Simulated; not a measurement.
# Charge state +1 of H_i (antibonding, by N) in AlGaN2 (P3m1), part 2 of 2

How does the lattice of AlGaN2 (P3m1) respond to H_i (antibonding, by N) at charge +1, and which states lie at the filling edge? The model is a cell of 72 host atoms with 1 H put in.

Plane-wave PAW DFT, PBEsol; relaxation and single points of a defect supercell at fixed charge in a uniform background.

So far: Starting point; Relaxing the atoms, PBEsol.

### Step 3. Single point on the relaxed structure

Level of this step: plane-wave PAW DFT, PBEsol; single point of a charged defect supercell on the structure relaxed with PBEsol.

Defect states can disperse in a cell of this size, so the energy is taken again at a 2×2×2 shifted mesh, on the relaxed structure. This run also reports how far each state near the gap is spread.

The sampling is now a 2×2×2 shifted mesh.

The input, qp1.point/input.yaml:

```yaml
crystal:
  checkpoint: "../qp1.relax.run"
  host: checkpoint
total_charge: 1
basis:
  ecutwfc: 420
  xc_grid: 2
hamiltonian:
  xc: pbesol
kpoints:
  mp_grid: { grid: [2, 2, 2], shift: [0.5, 0.5, 0.5] }
scf:
  occupations: { method: fermi_dirac, width: 0.01 }
  max_iter: 100
output:
  forces: true
  eigenvalues: true
  charged_corrections:
    epsilon: [5.11, 5.11, 5.28]
    static_epsilon: [9.11, 9.11, 10.27]
    defect_position: [0.49546, 0.50454, 0.586336]
  eigenstates: { localisation: true }
  populations: true
  band_densities: [{ bands: [v1, v1] }, { bands: [c1, c1] }]
  write_density: true
  write_potential: true
  volumetric_format: npy
checkpoint:
  read: "../qp1.relax.run"
  write: "../qp1.point.run"
  compress: false
  write_wavefunctions: false
  write_every: 100000
```

Launch:

```bash
$ dft run input.yaml --threads 4 --pin off --max-ram 7536MiB --backend cpu --events-out ev --progress --plain --runs-dir out
```

Numbers of over 12 decimals in the logs are rounded to 6 here.

What it wrote:

```text
[...]
crystal.checkpoint: the structure is that of <dir>, a `relax` run, at its step 7: its result, under pbesol at a charge of 1 e; 73 atoms read, 0 with a starting moment; crystal.structure_sha256 for this input is
[...]
Crystal: 73 atoms, lattice volume = 786.622 Å³
Basis set: ecut = 420 eV, 15335 PW (Γ), exchange–correlation on 128×128×144 points (8 copies of the dense FFT grid, shifted against one another)
Bands: 307, of which v1, the nominal top of the filled ones, is band 234 counted from 1 (233 counted from 0)
Symmetry: 1 space group operations
[...]
k-points: 4 of 8 (time reversal used)
[...]
iter 1 solved again at ethr=6.17e-6 eV; its pass at ethr=3.10e-3 eV (dr2=2.89e-2 eV) is discarded
[...]
SCF iter   7: F=-90542.278010 eV  HF=-90542.278010 eV  |F-HF|=0.00e0  |Δ(HF+E_count)|=   4.55e-8  Δρ=8.50e-7  dr2=6.07e-9  ethr=2.14e-11  ⟨swp⟩=13.0  Hψ=7461  notcnv=0
SCF 1 converged in 7 iterations: F = -90542.278010 eV  dr2 = 6.07e-9
[...]
SCF converged after 7 iterations
Free energy (F): -90542.278010 eV
[...]
Internal energy: -90542.278010 eV  (E = F + TS)
E sigma→0 (E₀):  -90542.278010 eV
Fermi energy:    10.169129 eV
[...]
--- Forces (eV/Å), atoms counted from 1 ---
  atom   1  Al     0.02757046    -0.01475112     0.00774793
  atom   2  Ga     0.00422577    -0.00241652     0.01060926
  [... 12 atoms left out ...]
  atom  15  N     -0.04112260     0.01823343    -0.03333951
  [... 17 atoms left out ...]
  atom  33  Al     0.02640110     0.00070946     0.00802554
  [... 4 atoms left out ...]
  atom  38  Ga     0.00240112    -0.00251266     0.01785427
  atom  39  N     -0.08645987     0.04910891    -0.01229057
  atom  40  N      0.02186582     0.00770466     0.01047859
  atom  41  Al     0.02426605    -0.01333468     0.00947291
  [... 5 atoms left out ...]
  atom  47  N     -0.03801740     0.02586030    -0.03390229
  [... 17 atoms left out ...]
  atom  65  Al     0.01506922    -0.02415433     0.00895842
  [... 6 atoms left out ...]
  atom  72  N      0.00461439    -0.02111192     0.01105986
  atom  73  H      0.02137777    -0.01271292    -0.00575308
  max |Σ_I F_I| component: 1.04e-4 eV/Å
[...]
F Makov-Payne    = n/a  (the rows are of the electrons' constant alone; dft place-levels tells what screens the charge)
[...]
--- Band table (eV) ---
[...]
[... further k-points left out ...]
--- Löwdin populations: 73 sites ---
  site symbol       q [e]
     0     Al      1.9042
     1     Ga     12.2599
  [... 12 atoms left out ...]
    14      N      5.9217
  [... 17 atoms left out ...]
    32     Al      1.8913
  [... 4 atoms left out ...]
    37     Ga     12.2528
    38      N      5.8500
    39      N      5.7824
    40     Al      1.9099
  [... 5 atoms left out ...]
    46      N      5.9217
  [... 17 atoms left out ...]
    64     Al      1.8912
  [... 6 atoms left out ...]
    71      N      5.7824
    72      H      0.6928
  spilling = 0.003856 (of n_electrons = 468.000000)
--- Band densities, each state counted as filled ---
  window                                       electrons  max residual (eV)  cut levels
  bands: [v1, v1]                               2.000000             3.3e-9           0
  bands: [c1, c1]                               2.000000             7.2e-5           0
```

Run time: 77 s. Hardware: 4 threads of Arm Neoverse V2, shared host; peak memory 4.5 GiB.

The column dr2 measures how far the density is from self-consistency, as an energy; F and HF (Harris–Foulkes) agree once it is small.

Under PBEsol at a 2×2×2 shifted mesh the largest force component on this structure is 0.09 eV/Å.

States next to the filling edge at the first k-point, on the run's own zero (eigenstates.tsv). The participation number counts the atoms that a state is spread over, of 73; bands count from 0.

```tsv
spin	band	energy (eV)	occupation	participation	largest share on	share
both	228	7.846	2.00	43.1	N44	0.04
both	229	7.919	2.00	32.8	N48	0.06
both	230	7.939	2.00	35.6	N8	0.05
both	231	7.966	2.00	40.1	N12	0.05
both	232	8.085	2.00	39.0	N28	0.05
both	233	8.198	2.00	38.8	N4	0.04
both	234	12.544	0.00	60.0	H73	0.04
both	235	12.908	0.00	63.0	Al33	0.03
both	236	13.036	0.00	56.9	Al57	0.05
both	237	13.226	0.00	52.2	H73	0.06
both	238	13.340	0.00	61.6	Ga26	0.03
```

Under PBEsol at the first k-point of a 2×2×2 shifted mesh, the highest filled state is spread over 39 of 73 atoms, and the lowest empty one, 4.35 eV above it, is spread over 60 of 73 atoms.

Valence electrons by atom (Löwdin), nearest atoms first, with the excess over far atoms of the same element, which can also hold differences between inequivalent host sites (the log counts sites from 0):

```tsv
atom	distance from the centre (Å)	electrons	excess
H73	0.15	0.693	-
N39	0.93	5.850	-0.003
Al65	1.96	1.891	-0.009
Al33	1.96	1.891	-0.009
Ga38	2.12	12.253	-0.006
N47	2.35	5.922	0.069
N15	2.35	5.922	0.069
Al41	2.79	1.910	0.010
```

Smooth density of the highest filled band in the ab plane at fractional z = 0.586, through the centre, with atoms of N and H within 0.45 Å of it.

Ten steps, logarithmic in the rise over the least value, from '_' (-0.01 × 1e-2 Å⁻³) to '@' (1.74 × 1e-2 Å⁻³), each cell a mean:
```
....::::--::..........::::::......__..::------::....
::............::--::..........::----............::--
--::......::--++==--........::==++==--......::--====
==::....::--**##**==::....::==**##++--....::--++****
==....::--==%%%%**--....::--++%%%%++--....--==##%%**
::..::==**%%@@##++::..--++##%%%%**==....--++##@@%%++
....--++##%%##++--..::==**%%%%**==::..::==**%%##**--
__..--++**++==--..__::==++**++--::....::==++++==--..
....::------::........::----::..........::----::....
::............----::............::::............::--
--::......::==++++--........::--==--..__....::--++++
==::....::--**##**==::....::==**++--......::--**##**
--....::--==%%%%**--....::--**##++--......::==##%%**
::..::==**%%@@##==::..::==####**--......--++%%@@##==
....--++##%%##++::....--++**++--......::==##%%##++--
__..--++**++==::......--==--::..____..--==++++==--..
....::------::..........::........__....------::....
--............::::::..__......::--::............----
==::......::--====--........::==++==--......::--++++
++--....::--++**++--::....::==**##++--....::--**####
==::..::--==%%%%**--....--==**@@%%++::..::--==%%@@##
--..::==**%%@@##==::..--++##@@%%**--..::==**%%@@%%**
::..--++##%%##++--..::==**####**==::..--++##%%%%**==
__..--==++++==::..__::==++++==--..__..--++****++--::
```
Columns run along a (9.4 Å), rows up along b (9.4 Å). Atoms in or near the plane, at fractional coordinates: N at (0.22, 0.11), N at (0.22, 0.44), N at (0.22, 0.78), N at (0.56, 0.11), N at (0.55, 0.45), N at (0.56, 0.78), N at (0.89, 0.11), N at (0.89, 0.44), N at (0.89, 0.78), H at (0.49, 0.51).

Smooth density of the lowest empty band in the ab plane at fractional z = 0.586, through the centre, with atoms of N and H within 0.45 Å of it.

Ten even steps from '0' (0.000 Å⁻³) to '9' (0.078 Å⁻³), each cell a mean:
```
00000000000000000000000000
00000000000000000000000000
00000000000000000000000000
00000000000000000000000000
00000121000000231000001210
00000220000002530000002200
00000100000002200000001000
00000000000000000000000000
00000000000000000000000000
00000000000001000000000000
00000000000111000000000000
00000011000110231000000010
00000242000003961000001310
00001341000016720000013200
00000110000012100000001000
00000000000000000000000000
00000000000000000000000000
00000000000000000000000000
00000000000000000000000000
00000000000000010000000000
00000121000001320000001210
00000210000002210000002210
00000000000001000000001000
00000000000000000000000000
```
Columns run along a (9.4 Å), rows up along b (9.4 Å). Atoms in or near the plane, at fractional coordinates: N at (0.22, 0.11), N at (0.22, 0.44), N at (0.22, 0.78), N at (0.56, 0.11), N at (0.55, 0.45), N at (0.56, 0.78), N at (0.89, 0.11), N at (0.89, 0.44), N at (0.89, 0.78), H at (0.49, 0.51).

Valence density in the ab plane at fractional z = 0.586, through the centre, with atoms of N and H within 0.45 Å of it. It is the smooth field of the valence electrons, not physical close to the nuclei.

Ten even steps from '_' (0.1 e/Å³) to '@' (3.0 e/Å³), each cell a mean:
```
____________________________________________________
____________________________________________________
____________......____________....____________......
__________::====::________..--==--..________..--==::
________::**@@**::______..--%%%%==..______..++@@##--
______..++@@%%==..______::**@@##::______..--%%@@++..
______::==++--..______..::++++::..______..--++==::__
______........__________......____________......____
____________________________________________________
____________________________________________________
____________......________..::::..____________......
__________::====..______--++++++--..________..====::
________::**@@++::____..--##@@%%--________::**@@##::
______..++@@%%==..____..--%%@@++..______..==%%@@++..
______::==++--..______..::====..________..--++==::__
______........__________....____________........____
____________________________________________________
____________________________________________________
____________......____________......__________......
__________::==--..________..--++--..________..--==::
________::**@@++..______..==%%%%==..______..++@@##--
______..++@@%%--..______::##@@**::______..--%%@@++..
______::==++--..______..::++==::..______..--++==::__
______........__________......__________........____
```
Columns run along a (9.4 Å), rows up along b (9.4 Å). Atoms in or near the plane, at fractional coordinates: N at (0.22, 0.11), N at (0.22, 0.44), N at (0.22, 0.78), N at (0.56, 0.11), N at (0.55, 0.45), N at (0.56, 0.78), N at (0.89, 0.11), N at (0.89, 0.44), N at (0.89, 0.78), H at (0.49, 0.51).

From the caveats of place-levels on the PBEsol run of this state at a 2×2×2 shifted mesh, each cut to its opening words:

- charge +1: it parts from the run at its places by a charge that spreads by about 2.8 Å along one vector (1.4 Å or more is wide), by its potential at epsilon [5.11, 5.11, [...]

### Step 4. What came out

| Item | Value |
| --- | --- |
| charge | +1 |
| total moment | none, the run has no spin polarisation |
| energy gained in the first finished relaxation of this state as set up | 2.78 eV, from the start as set up |
| largest displacement from the places given at the start | 0.21 Å |
| neighbours of H73 | N 1.05, Al 2.02, Al 2.02, Ga 2.07, N 2.31, N 2.31 Å |
| highest filled state at the first k-point | spread over 39 of 73 atoms |
| lowest empty state at the first k-point | 4.35 eV above it, spread over 60 of 73 atoms |

In words: At charge +1 the cell relaxes by 2.78 eV from its start (a figure that depends in part on that start) in its first finished relaxation; after the last one (PBEsol) atoms stand up to 0.21 Å from the places given at the start; at the first k-point the highest filled state is spread over 39 of 73 atoms and the lowest empty one lies 4.35 eV above it. place-levels (PBEsol) holds charge +1 at 0 μB, and puts (+1/0) at 2.80 eV (no change of the lowest state) above the valence top, with a gap of 2.82 eV. The energy fell by 2.779 eV from the randomly displaced start; against the sites as typed, Ga38 ends farthest off, by 0.21 Å, once the mean shift is taken out. Against a neutral run at the same places, place-levels reads the difference in charge as wide (2.78 Å where it is widest against the cell, wide from 1.42 Å); the carrier so read can be that of either run. Limits: PBEsol makes the gap too small and tends to spread out bound carriers.

[Logs are printed without paths, hosts, clocks, repeated set-up lines and the standing remarks that a program may print on its own settings, such as how far it seeks lower states.]

[Hosts, paths, dates, database ids (printed as entryN), source tags and the programs' standing remarks are cut or masked in the printed files.]

[A defect's name tells the site on which it was built; relaxed atoms can leave that site.]

[For some hosts the program warned that the k-mesh of the response run may be too coarse for force constants and the static dielectric constant; such warnings are not shown here.]
